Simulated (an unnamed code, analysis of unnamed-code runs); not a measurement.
## AlBO3 (R-3c), Li_i hop between voids (2.8 Å): attempt frequency at charge +1

Aim: the prefactor of a hop in AlBO3 (R-3c) (Li_i hop between voids (2.8 Å), charge +1) from the modes of the moving atom at the start and at the top of a path found beforehand. Model: a cell of 80 host atoms with 1 Li put in.

Method: plane-wave PAW DFT, PBEsol; finite-difference force constants of the moving atom alone, in the unnamed code.

### Step 1. Starting point

The cell holds 81 atoms: 16 Al, 16 B, 48 O and 1 Li. Cell: a = 10.516 Å, b = 10.516 Å, c = 10.516 Å, α = 50.4°, β = 50.4°, γ = 50.4°. It derives from AlBO3 (space group R-3c). Nearest the centre at fractional (0.378, 0.378, 0.128): O6 at 0.85 Å, Li81 at 1.51 Å, Al61 at 1.72 Å, Al2 at 1.94 Å, O40 at 1.94 Å, O5 at 1.96 Å, B23 at 2.24 Å, B43 at 2.25 Å. The cell carries charge +1.

The cell's shortest repeat is 9.0 Å.

### Step 2. Vibrations of the moving atom at the start point

Harmonic transition-state theory takes the prefactor from the modes at the minimum and at the top. Only the moving atom is displaced, by 0.02 Å, which takes six displaced runs and a reference; the host's atoms are held.

The input, qp1.start.modes/input.yaml:

```yaml
crystal:
  lattice:
    - [4.47530425, 2.58381811, 9.15826506]
    - [-4.47530425, 2.58381811, 9.15826506]
    - [0.0, -5.16763623, 9.15826506]
  atoms:
    - { symbol: Al, position: [0.00012371, -0.00048768, -0.00050031] }
    - { symbol: Al, position: [0.24228463, 0.24166063, 0.24168005] }
    - { symbol: B, position: [0.12493179, 0.12433071, 0.12431659] }
    - { symbol: B, position: [0.38890315, 0.38831584, 0.38829833] }
    - { symbol: O, position: [0.12470147, 0.46824275, 0.27937084] }
    - { symbol: O, position: [0.46885191, 0.27938032, 0.12407211] }
    - { symbol: O, position: [0.21947411, 0.37506999, 0.02561006] }
    - { symbol: O, position: [0.37567058, 0.02562081, 0.21885168] }
    - { symbol: O, position: [0.02622107, 0.21885848, 0.37506672] }
    - { symbol: O, position: [0.27999939, 0.12408412, 0.46822006] }
    - { symbol: Al, position: [-0.00153937, -0.00259176, 0.50198548] }
    - { symbol: Al, position: [0.24875689, 0.24805008, 0.75436988] }
    - { symbol: B, position: [0.12445093, 0.12469995, 0.62471613] }
    - { symbol: B, position: [0.37597852, 0.37480166, 0.87214216] }
    - { symbol: O, position: [0.12537275, 0.4702193, 0.77925767] }
    - { symbol: O, position: [0.47037285, 0.28030967, 0.62451153] }
    - { symbol: O, position: [0.22561741, 0.3770954, 0.53035106] }
    - { symbol: O, position: [0.37491412, 0.0293737, 0.71993166] }
    - { symbol: O, position: [0.02948653, 0.21994999, 0.87463649] }
    - { symbol: O, position: [0.28011529, 0.12310868, 0.9708184] }
    - { symbol: Al, position: [-0.00195476, 0.50198894, -0.00217711] }
    - { symbol: Al, position: [0.24866316, 0.75438371, 0.24812862] }
    - { symbol: B, position: [0.12529609, 0.62472681, 0.12383281] }
    - { symbol: B, position: [0.3754092, 0.87214959, 0.37535746] }
    - { symbol: O, position: [0.1237285, 0.9708307, 0.2794925] }
    - { symbol: O, position: [0.47083261, 0.7792629, 0.12475976] }
    - { symbol: O, position: [0.22055569, 0.87464708, 0.02887596] }
    - { symbol: O, position: [0.37770975, 0.53034687, 0.22499699] }
    - { symbol: O, position: [0.02998204, 0.71994474, 0.37429478] }
    - { symbol: O, position: [0.28092743, 0.62450411, 0.46975236] }
    - { symbol: Al, position: [-0.00563216, 0.50407537, 0.50299111] }
    - { symbol: Al, position: [0.24973887, 0.74982816, 0.74977511] }
    - { symbol: B, position: [0.12594846, 0.62399589, 0.62491652] }
    - { symbol: B, position: [0.37479934, 0.87513461, 0.87469999] }
    - { symbol: O, position: [0.12526675, 0.97050102, 0.77814695] }
    - { symbol: O, position: [0.47044548, 0.77854758, 0.62550493] }
    - { symbol: O, position: [0.22072581, 0.87475234, 0.52859748] }
    - { symbol: O, position: [0.37564168, 0.52999425, 0.71970209] }
    - { symbol: O, position: [0.02984541, 0.72028733, 0.8747833] }
    - { symbol: O, position: [0.28092601, 0.62372016, 0.97139474] }
    - { symbol: Al, position: [0.50260601, -0.00215977, -0.00258162] }
    - { symbol: Al, position: [0.75497959, 0.24816524, 0.24802165] }
    - { symbol: B, position: [0.6253407, 0.12383912, 0.12467958] }
    - { symbol: B, position: [0.87276328, 0.37536568, 0.37478586] }
    - { symbol: O, position: [0.62512751, 0.46975587, 0.2802987] }
    - { symbol: O, position: [0.97143928, 0.27950743, 0.12310017] }
    - { symbol: O, position: [0.72054528, 0.37431488, 0.02935503] }
    - { symbol: O, position: [0.87525262, 0.02888994, 0.21993499] }
    - { symbol: O, position: [0.53095132, 0.22501332, 0.3770956] }
    - { symbol: O, position: [0.77987968, 0.12476413, 0.47020566] }
    - { symbol: Al, position: [0.50360768, -0.00625298, 0.50406878] }
    - { symbol: Al, position: [0.75040898, 0.24912181, 0.74980695] }
    - { symbol: B, position: [0.62554941, 0.1253352, 0.62397832] }
    - { symbol: B, position: [0.87531658, 0.37419627, 0.87511201] }
    - { symbol: O, position: [0.62612552, 0.46983371, 0.77853245] }
    - { symbol: O, position: [0.97202119, 0.28032119, 0.62369222] }
    - { symbol: O, position: [0.72031847, 0.37503642, 0.52998226] }
    - { symbol: O, position: [0.87540357, 0.02922917, 0.72028007] }
    - { symbol: O, position: [0.52921457, 0.22010934, 0.8747546] }
    - { symbol: O, position: [0.77876899, 0.12465849, 0.9704811] }
    - { symbol: Al, position: [0.50468405, 0.50300491, -0.00626379] }
    - { symbol: Al, position: [0.75043078, 0.74979005, 0.24912082] }
    - { symbol: B, position: [0.62460975, 0.62493647, 0.12532008] }
    - { symbol: B, position: [0.87574512, 0.87471076, 0.37417969] }
    - { symbol: O, position: [0.62432683, 0.9714113, 0.28030512] }
    - { symbol: O, position: [0.97109805, 0.77816192, 0.12464596] }
    - { symbol: O, position: [0.7209004, 0.87479297, 0.02921675] }
    - { symbol: O, position: [0.87537859, 0.5286006, 0.22009749] }
    - { symbol: O, position: [0.53061046, 0.71971922, 0.37501179] }
    - { symbol: O, position: [0.77915936, 0.62552097, 0.4698161] }
    - { symbol: Al, position: [0.50125001, 0.50065134, 0.5006158] }
    - { symbol: Al, position: [0.75062993, 0.75002116, 0.75001531] }
    - { symbol: B, position: [0.62491218, 0.62429712, 0.62428139] }
    - { symbol: B, position: [0.87550152, 0.87487771, 0.87487684] }
    - { symbol: O, position: [0.62544149, 0.97078715, 0.77816828] }
    - { symbol: O, position: [0.97139244, 0.77817323, 0.62482725] }
    - { symbol: O, position: [0.7217721, 0.87415674, 0.52929767] }
    - { symbol: O, position: [0.87476074, 0.5293138, 0.72114786] }
    - { symbol: O, position: [0.52991865, 0.72116828, 0.87414373] }
    - { symbol: O, position: [0.77878975, 0.62483116, 0.97077457] }
    - { symbol: Li, position: [0.32326203, 0.32264357, 0.32262209] }
  symmetry: { detect: false }
total_charge: 1
basis:
  ecutwfc: 420
  xc_grid: 2
hamiltonian:
  xc: pbesol
kpoints:
  mp_grid: { grid: [1, 1, 1], shift: [0.25, 0.25, 0.25] }
scf:
  occupations: { method: fixed }
  max_iter: 100
phonons:
  supercell: [1, 1, 1]
  displaced_sites: [80]
  amplitude: 0.02
```

The run is started by

```bash
> dft run input.yaml --threads 4 --pin off --max-ram 14131MiB --backend cpu --events-out ev --progress --plain --runs-dir out
```

Numbers of over 12 decimals in the logs are rounded to 6 here.

The log of the run:

```text
[... repeated set-up lines and file paths are left out, and long positions are rounded to six places ...]
Engine: dft, aarch64-unknown-linux-gnu
Pseudopotentials: kind: paw
Pseudopotential: Al, paw, valence charge 3, recommended cutoff 420 eV (normal), Al.paw
Pseudopotential: B, paw, valence charge 3, recommended cutoff 420 eV (normal), B.paw
Pseudopotential: O, paw, valence charge 6, recommended cutoff 420 eV (normal), O.paw
Pseudopotential: Li, paw, valence charge 3, recommended cutoff 420 eV (normal), Li.paw
Functional definition: PBEsol
  exchange = pbesol_x
  correlation = pbesol_c
Crystal: 81 atoms, lattice volume = 635.403 Å³
Basis set: ecut = 420 eV, 12439 PW (Γ), exchange–correlation on 144×144×144 points (8 copies of the dense FFT grid, shifted against one another)
Bands: 274, of which v1, the nominal top of the filled ones, is band 193 counted from 1 (192 counted from 0)
Symmetry: 1 space group operations
k-points: 1
Non-local potential: Al, projectors of the file, l = 0: 2, l = 1: 2, l = 2: 1
Non-local potential: B, projectors of the file, l = 0: 2, l = 1: 2, l = 2: 1
Non-local potential: O, projectors of the file, l = 0: 2, l = 1: 2, l = 2: 1
Non-local potential: Li, projectors of the file, l = 0: 3, l = 1: 2, l = 2: 1
PAW form: soft (Blöchl's): semilocal exchange-correlation on the pseudo side does not see the compensation charge
PAW frozen core: Al, regenerated for the run's functional, and the local potential with it (the file was generated under x = pbe(κ = 0.804, μ = 0.219515), c = pbe(β = 0.066725))
PAW frozen core: B, regenerated for the run's functional, and the local potential with it (the file was generated under x = pbe(κ = 0.804, μ = 0.219515), c = pbe(β = 0.066725))
PAW frozen core: O, regenerated for the run's functional, and the local potential with it (the file was generated under x = pbe(κ = 0.804, μ = 0.219515), c = pbe(β = 0.066725))
PAW one-centre angular grid: Al, 110 points (default); XC on 64 Gauss nodes
PAW one-centre angular grid: B, 110 points (default); XC on 64 Gauss nodes
PAW one-centre angular grid: O, 110 points (default); XC on 64 Gauss nodes
PAW one-centre angular grid: Li, 110 points (default); XC on 64 Gauss nodes
Initial density: superposition of atomic densities (neutral atoms scaled as one to the charged cell's electrons: chi_scale 0, normalization atom), corrected by the library's trained network
Initial wavefunctions: pseudopotential atomic-orbital guess
Functional: x = pbesol(κ = 0.804, μ = 0.123457), c = pbesol(β = 0.046)
SCF iter   1: F=—  HF=-38067.786221 eV  |F-HF|=—  |Δ(HF+E_count)|=         —  Δρ=9.04e-3  dr2=3.89e-1  ethr=1.77e-3  ⟨swp⟩=5.0  Hψ=960  notcnv=0  defer=78
preconditioner: auto → Resta (q_TF=auto, 2.511 Å⁻¹)  ε∞=3.6  [insulator: Δε(μ)=5.515 eV  Ē_g=17.852 eV  n_scr=180 (ndim 8)  ℏωp=28.9 eV  f_vac=0.000  ε∞_Penn≈3.6]
SCF iter   2: F=—  HF=-38067.674930 eV  |F-HF|=—  |Δ(HF+E_count)|=   1.11e-1  Δρ=1.83e-3  dr2=2.12e-2  ethr=1.01e-4  ⟨swp⟩=2.0  Hψ=422  notcnv=0  defer=79
SCF iter   3: F=—  HF=-38067.672869 eV  |F-HF|=—  |Δ(HF+E_count)|=   2.06e-3  Δρ=8.56e-4  dr2=4.84e-3  ethr=5.48e-6  ⟨swp⟩=3.0  Hψ=399  notcnv=0  defer=79
SCF iter   4: F=—  HF=-38067.672417 eV  |F-HF|=—  |Δ(HF+E_count)|=   4.53e-4  Δρ=1.89e-4  dr2=1.87e-4  ethr=1.25e-6  ⟨swp⟩=2.0  Hψ=397  notcnv=0  defer=79
SCF iter   5: F=—  HF=-38067.672421 eV  |F-HF|=—  |Δ(HF+E_count)|=   4.42e-6  Δρ=1.03e-4  dr2=5.14e-5  ethr=4.85e-8  ⟨swp⟩=2.0  Hψ=394  notcnv=0  defer=79
SCF iter   6: F=—  HF=-38067.672503 eV  |F-HF|=—  |Δ(HF+E_count)|=   8.15e-5  Δρ=2.04e-5  dr2=1.75e-6  ethr=1.33e-8  ⟨swp⟩=2.0  Hψ=392  notcnv=0  defer=72
SCF iter   7: F=—  HF=-38067.672080 eV  |F-HF|=—  |Δ(HF+E_count)|=   4.23e-4  Δρ=5.66e-6  dr2=1.35e-7  ethr=4.54e-10  ⟨swp⟩=2.0  Hψ=407  notcnv=0  defer=72
SCF iter   8: F=—  HF=-38067.672080 eV  |F-HF|=—  |Δ(HF+E_count)|=   1.75e-8  Δρ=2.32e-6  dr2=2.40e-8  ethr=3.51e-11  ⟨swp⟩=2.0  Hψ=394  notcnv=0  defer=72
SCF iter   9: F=-38067.672080 eV  HF=-38067.672080 eV  |F-HF|=1.16e-10  |Δ(HF+E_count)|=   3.57e-9  Δρ=4.06e-7  dr2=7.91e-10  ethr=1.00e-12  ⟨swp⟩=23.0  Hψ=2406  notcnv=0
SCF 1 converged in 9 iterations: F = -38067.672080 eV  dr2 = 7.91e-10
  greatest PAW one-centre occupation: 1.001 electrons in one spin orbital (limit 2), on the Li atom at site 80 (counted from 0), in its partial waves of l = 0
Initial density: handed on by an earlier stage of this run
Initial wavefunctions: those handed on with the density
iter 1 solved again at ethr=3.41e-7 eV; its pass at ethr=3.10e-3 eV (dr2=1.32e-3 eV) is discarded
[...]
SCF 2 converged in 9 iterations: F = -38067.670580 eV  dr2 = 4.50e-12
[...]
SCF 3 converged in 6 iterations: F = -38067.670515 eV  dr2 = 2.03e-11
[...]
SCF 4 converged in 9 iterations: F = -38067.670549 eV  dr2 = 4.39e-12
[...]
SCF 5 converged in 6 iterations: F = -38067.670546 eV  dr2 = 2.01e-11
[...]
SCF iter   7: F=—  HF=-38067.668449 eV  |F-HF|=—  |Δ(HF+E_count)|=   1.99e-9  Δρ=4.69e-7  dr2=1.28e-9  ethr=5.24e-12  ⟨swp⟩=2.0  Hψ=395  notcnv=0  defer=72
SCF iter   8: F=—  HF=-38067.668449 eV  |F-HF|=—  |Δ(HF+E_count)|=  8.00e-11  Δρ=2.13e-7  dr2=2.13e-10  ethr=1.00e-12  ⟨swp⟩=3.0  Hψ=418  notcnv=0  defer=72
SCF iter   9: F=-38067.668449 eV  HF=-38067.668449 eV  |F-HF|=7.28e-12  |Δ(HF+E_count)|=  5.82e-11  Δρ=3.69e-8  dr2=7.55e-12  ethr=1.00e-12  ⟨swp⟩=4.0  Hψ=756  notcnv=0
SCF 6 converged in 9 iterations: F = -38067.668449 eV  dr2 = 7.55e-12
iter 1 solved again at ethr=5.29e-10 eV; its pass at ethr=3.10e-3 eV (dr2=2.04e-6 eV) is discarded
SCF iter   1: F=—  HF=-38067.668007 eV  |F-HF|=—  |Δ(HF+E_count)|=         —  Δρ=3.38e-5  dr2=2.17e-6  ethr=5.29e-10  ⟨swp⟩=3.0  Hψ=807  notcnv=0  defer=71
SCF iter   2: F=—  HF=-38067.668103 eV  |F-HF|=—  |Δ(HF+E_count)|=   9.57e-5  Δρ=1.80e-5  dr2=6.27e-7  ethr=5.29e-10  ⟨swp⟩=2.0  Hψ=385  notcnv=0  defer=71
SCF iter   3: F=—  HF=-38067.668104 eV  |F-HF|=—  |Δ(HF+E_count)|=   9.71e-7  Δρ=3.37e-6  dr2=5.08e-8  ethr=1.62e-10  ⟨swp⟩=2.0  Hψ=385  notcnv=0  defer=71
SCF iter   4: F=—  HF=-38067.668104 eV  |F-HF|=—  |Δ(HF+E_count)|=   1.27e-8  Δρ=7.84e-7  dr2=2.02e-9  ethr=1.32e-11  ⟨swp⟩=2.0  Hψ=395  notcnv=0  defer=71
SCF iter   5: F=—  HF=-38067.668104 eV  |F-HF|=—  |Δ(HF+E_count)|=  7.42e-10  Δρ=1.80e-7  dr2=1.09e-10  ethr=1.00e-12  ⟨swp⟩=2.0  Hψ=385  notcnv=0  defer=71
SCF iter   6: F=-38067.668104 eV  HF=-38067.668104 eV  |F-HF|=0.00e0  |Δ(HF+E_count)|=  5.82e-11  Δρ=8.79e-8  dr2=3.27e-11  ethr=1.00e-12  ⟨swp⟩=4.0  Hψ=733  notcnv=0
SCF 7 converged in 6 iterations: F = -38067.668104 eV  dr2 = 3.27e-11
SCF converged after 9 iterations
Free energy (F): -38067.672080 eV
Harris-Foulkes:  -38067.672080 eV  (|F-HF|=1.16e-10)
Internal energy: -38067.672080 eV  (E = F + TS)
E sigma→0 (E₀):  -38067.672080 eV
Fermi energy:    7.238755 eV
--- Per-component energies (eV) ---
  E_band       = -71.231753
  E_kinetic    = 9756.339741
  E_local      = -16582.312706  (includes V_loc(G=0)·N_el)
  E_nonlocal   = 2626.229496
  E_hartree    = 5807.295567
  E_xc         = -4674.882159
  E_vxc        = -5613.659537  (∫ρ·V_xc dr)
  E_paw        = -15854.301749  (= ΣΔE_a)
  E_vpaw       = -1872.542998  (= ΣTr[D̂ρ^β])
  E_aug_tail   = 0.122576  (compensation charges beyond the density's cutoff)
  E_ewald      = -19148.398264
  E_core_change = 2.235419  (= ΣΔE_core)
  E_smearing   = -0.000000  (= −TS)
  E_closure    = -0.000000  (closes the sum)
  E_deformation_potential = 17.435375  (in the stress; not in F)
  Σ components = -38067.672080   (vs F -38067.672080, Δ=0.00e0)
--- Forces (eV/Å), atoms counted from 1 ---
  atom   1  Al    -0.00051878    -0.00065401     0.00183688
  atom   2  Al    -0.00127149     0.00152823    -0.00056221
  [... 2 atoms left out ...]
  atom   5  O     -0.00048295    -0.00119826     0.00253868
  atom   6  O     -0.00007570     0.00054908     0.00307684
  atom   7  O      0.00033641    -0.00163651     0.00088228
  [... 15 atoms left out ...]
  atom  23  B      0.00148776     0.00105752     0.00231918
  [... 4 atoms left out ...]
  atom  28  O      0.00868264     0.00243634    -0.00776238
  [... 11 atoms left out ...]
  atom  40  O     -0.00127919    -0.00333671     0.00508260
  [... 2 atoms left out ...]
  atom  43  B     -0.00233781    -0.00042552     0.00190642
  [... 17 atoms left out ...]
  atom  61  Al     0.00266746    -0.00736008    -0.00553703
  [... 19 atoms left out ...]
  atom  81  Li     0.00034443     0.00001331     0.00991911
  max |Σ_I F_I| component: 4.00e-6 eV/Å
--- Band table (eV) ---
  k-point 0: bands = ["-35.2468", "-13.0269", "-12.6451", "-12.1349", [... 266 left out ...] "20.8749", "20.9130", "20.9440", "20.9582"]
--- Phonons: 6 displaced members + reference (amplitude 0.02 Å, Σ member SCF iterations 45) ---
  symmetry images taken by strict's conditions (phonons.symmetry_images: auto; settled by no image being taken that strict refuses)
  force constants formed among 1 of 81 sites (Li 80); the other 80 at rest. The modes move the named sites alone.
  the frequencies, the zero-point energy and the sums are of the block with the acoustic sum rule laid on its rows. Row sums over every site: 9.4e-6 eV/Å² at the most
  transpose residual: 2.9e-3 eV/Å²
  largest component of a force at the reference: 9.9e-3 eV/Å on a named site, 1.2e-2 eV/Å on a site at rest
  frequencies among the named sites at Γ of the cell (cm⁻¹): 547.92 547.95 863.26
  unstable modes among the named sites: 0
  frequencies as built, with no sum rule (cm⁻¹): 547.91 547.95 863.26
  zero-point energy: 0.121450 eV/cell   skipped modes (ω ≤ 0): 0
  not written: the harmonic force-constant file, the file of eigenvectors (these modes' are written with the force constants), the density of states and the dispersion, which are of every site
```

The job ended after 58 s (4 threads of Arm Neoverse V2, shared host; peak memory 1.3 GiB).

In the SCF lines HF is the Harris–Foulkes energy and dr2 the Hartree energy of the density residual, in eV; the loop may stop once dr2 is under the threshold and the program's other checks hold. Hψ counts applications of the Hamiltonian.

Numbers from this step:

| Item | Value |
| --- | --- |
| free energy | -38067.6721 eV |
| frequencies of moving atom | 547.9, 548.0, 863.3 cm⁻¹ (negative: imaginary) |

The three modes are 548, 548 and 863 cm⁻¹: all real, a minimum for this atom with the others held.

(Continued in part 2 of 2.)

[Logs are printed without paths, hosts, clocks, repeated set-up lines and the standing remarks that a program may print on its own settings, such as how far it seeks lower states.]

[Hosts, paths, dates, database ids (printed as entryN), source tags and the programs' standing remarks are cut or masked in the printed files.]
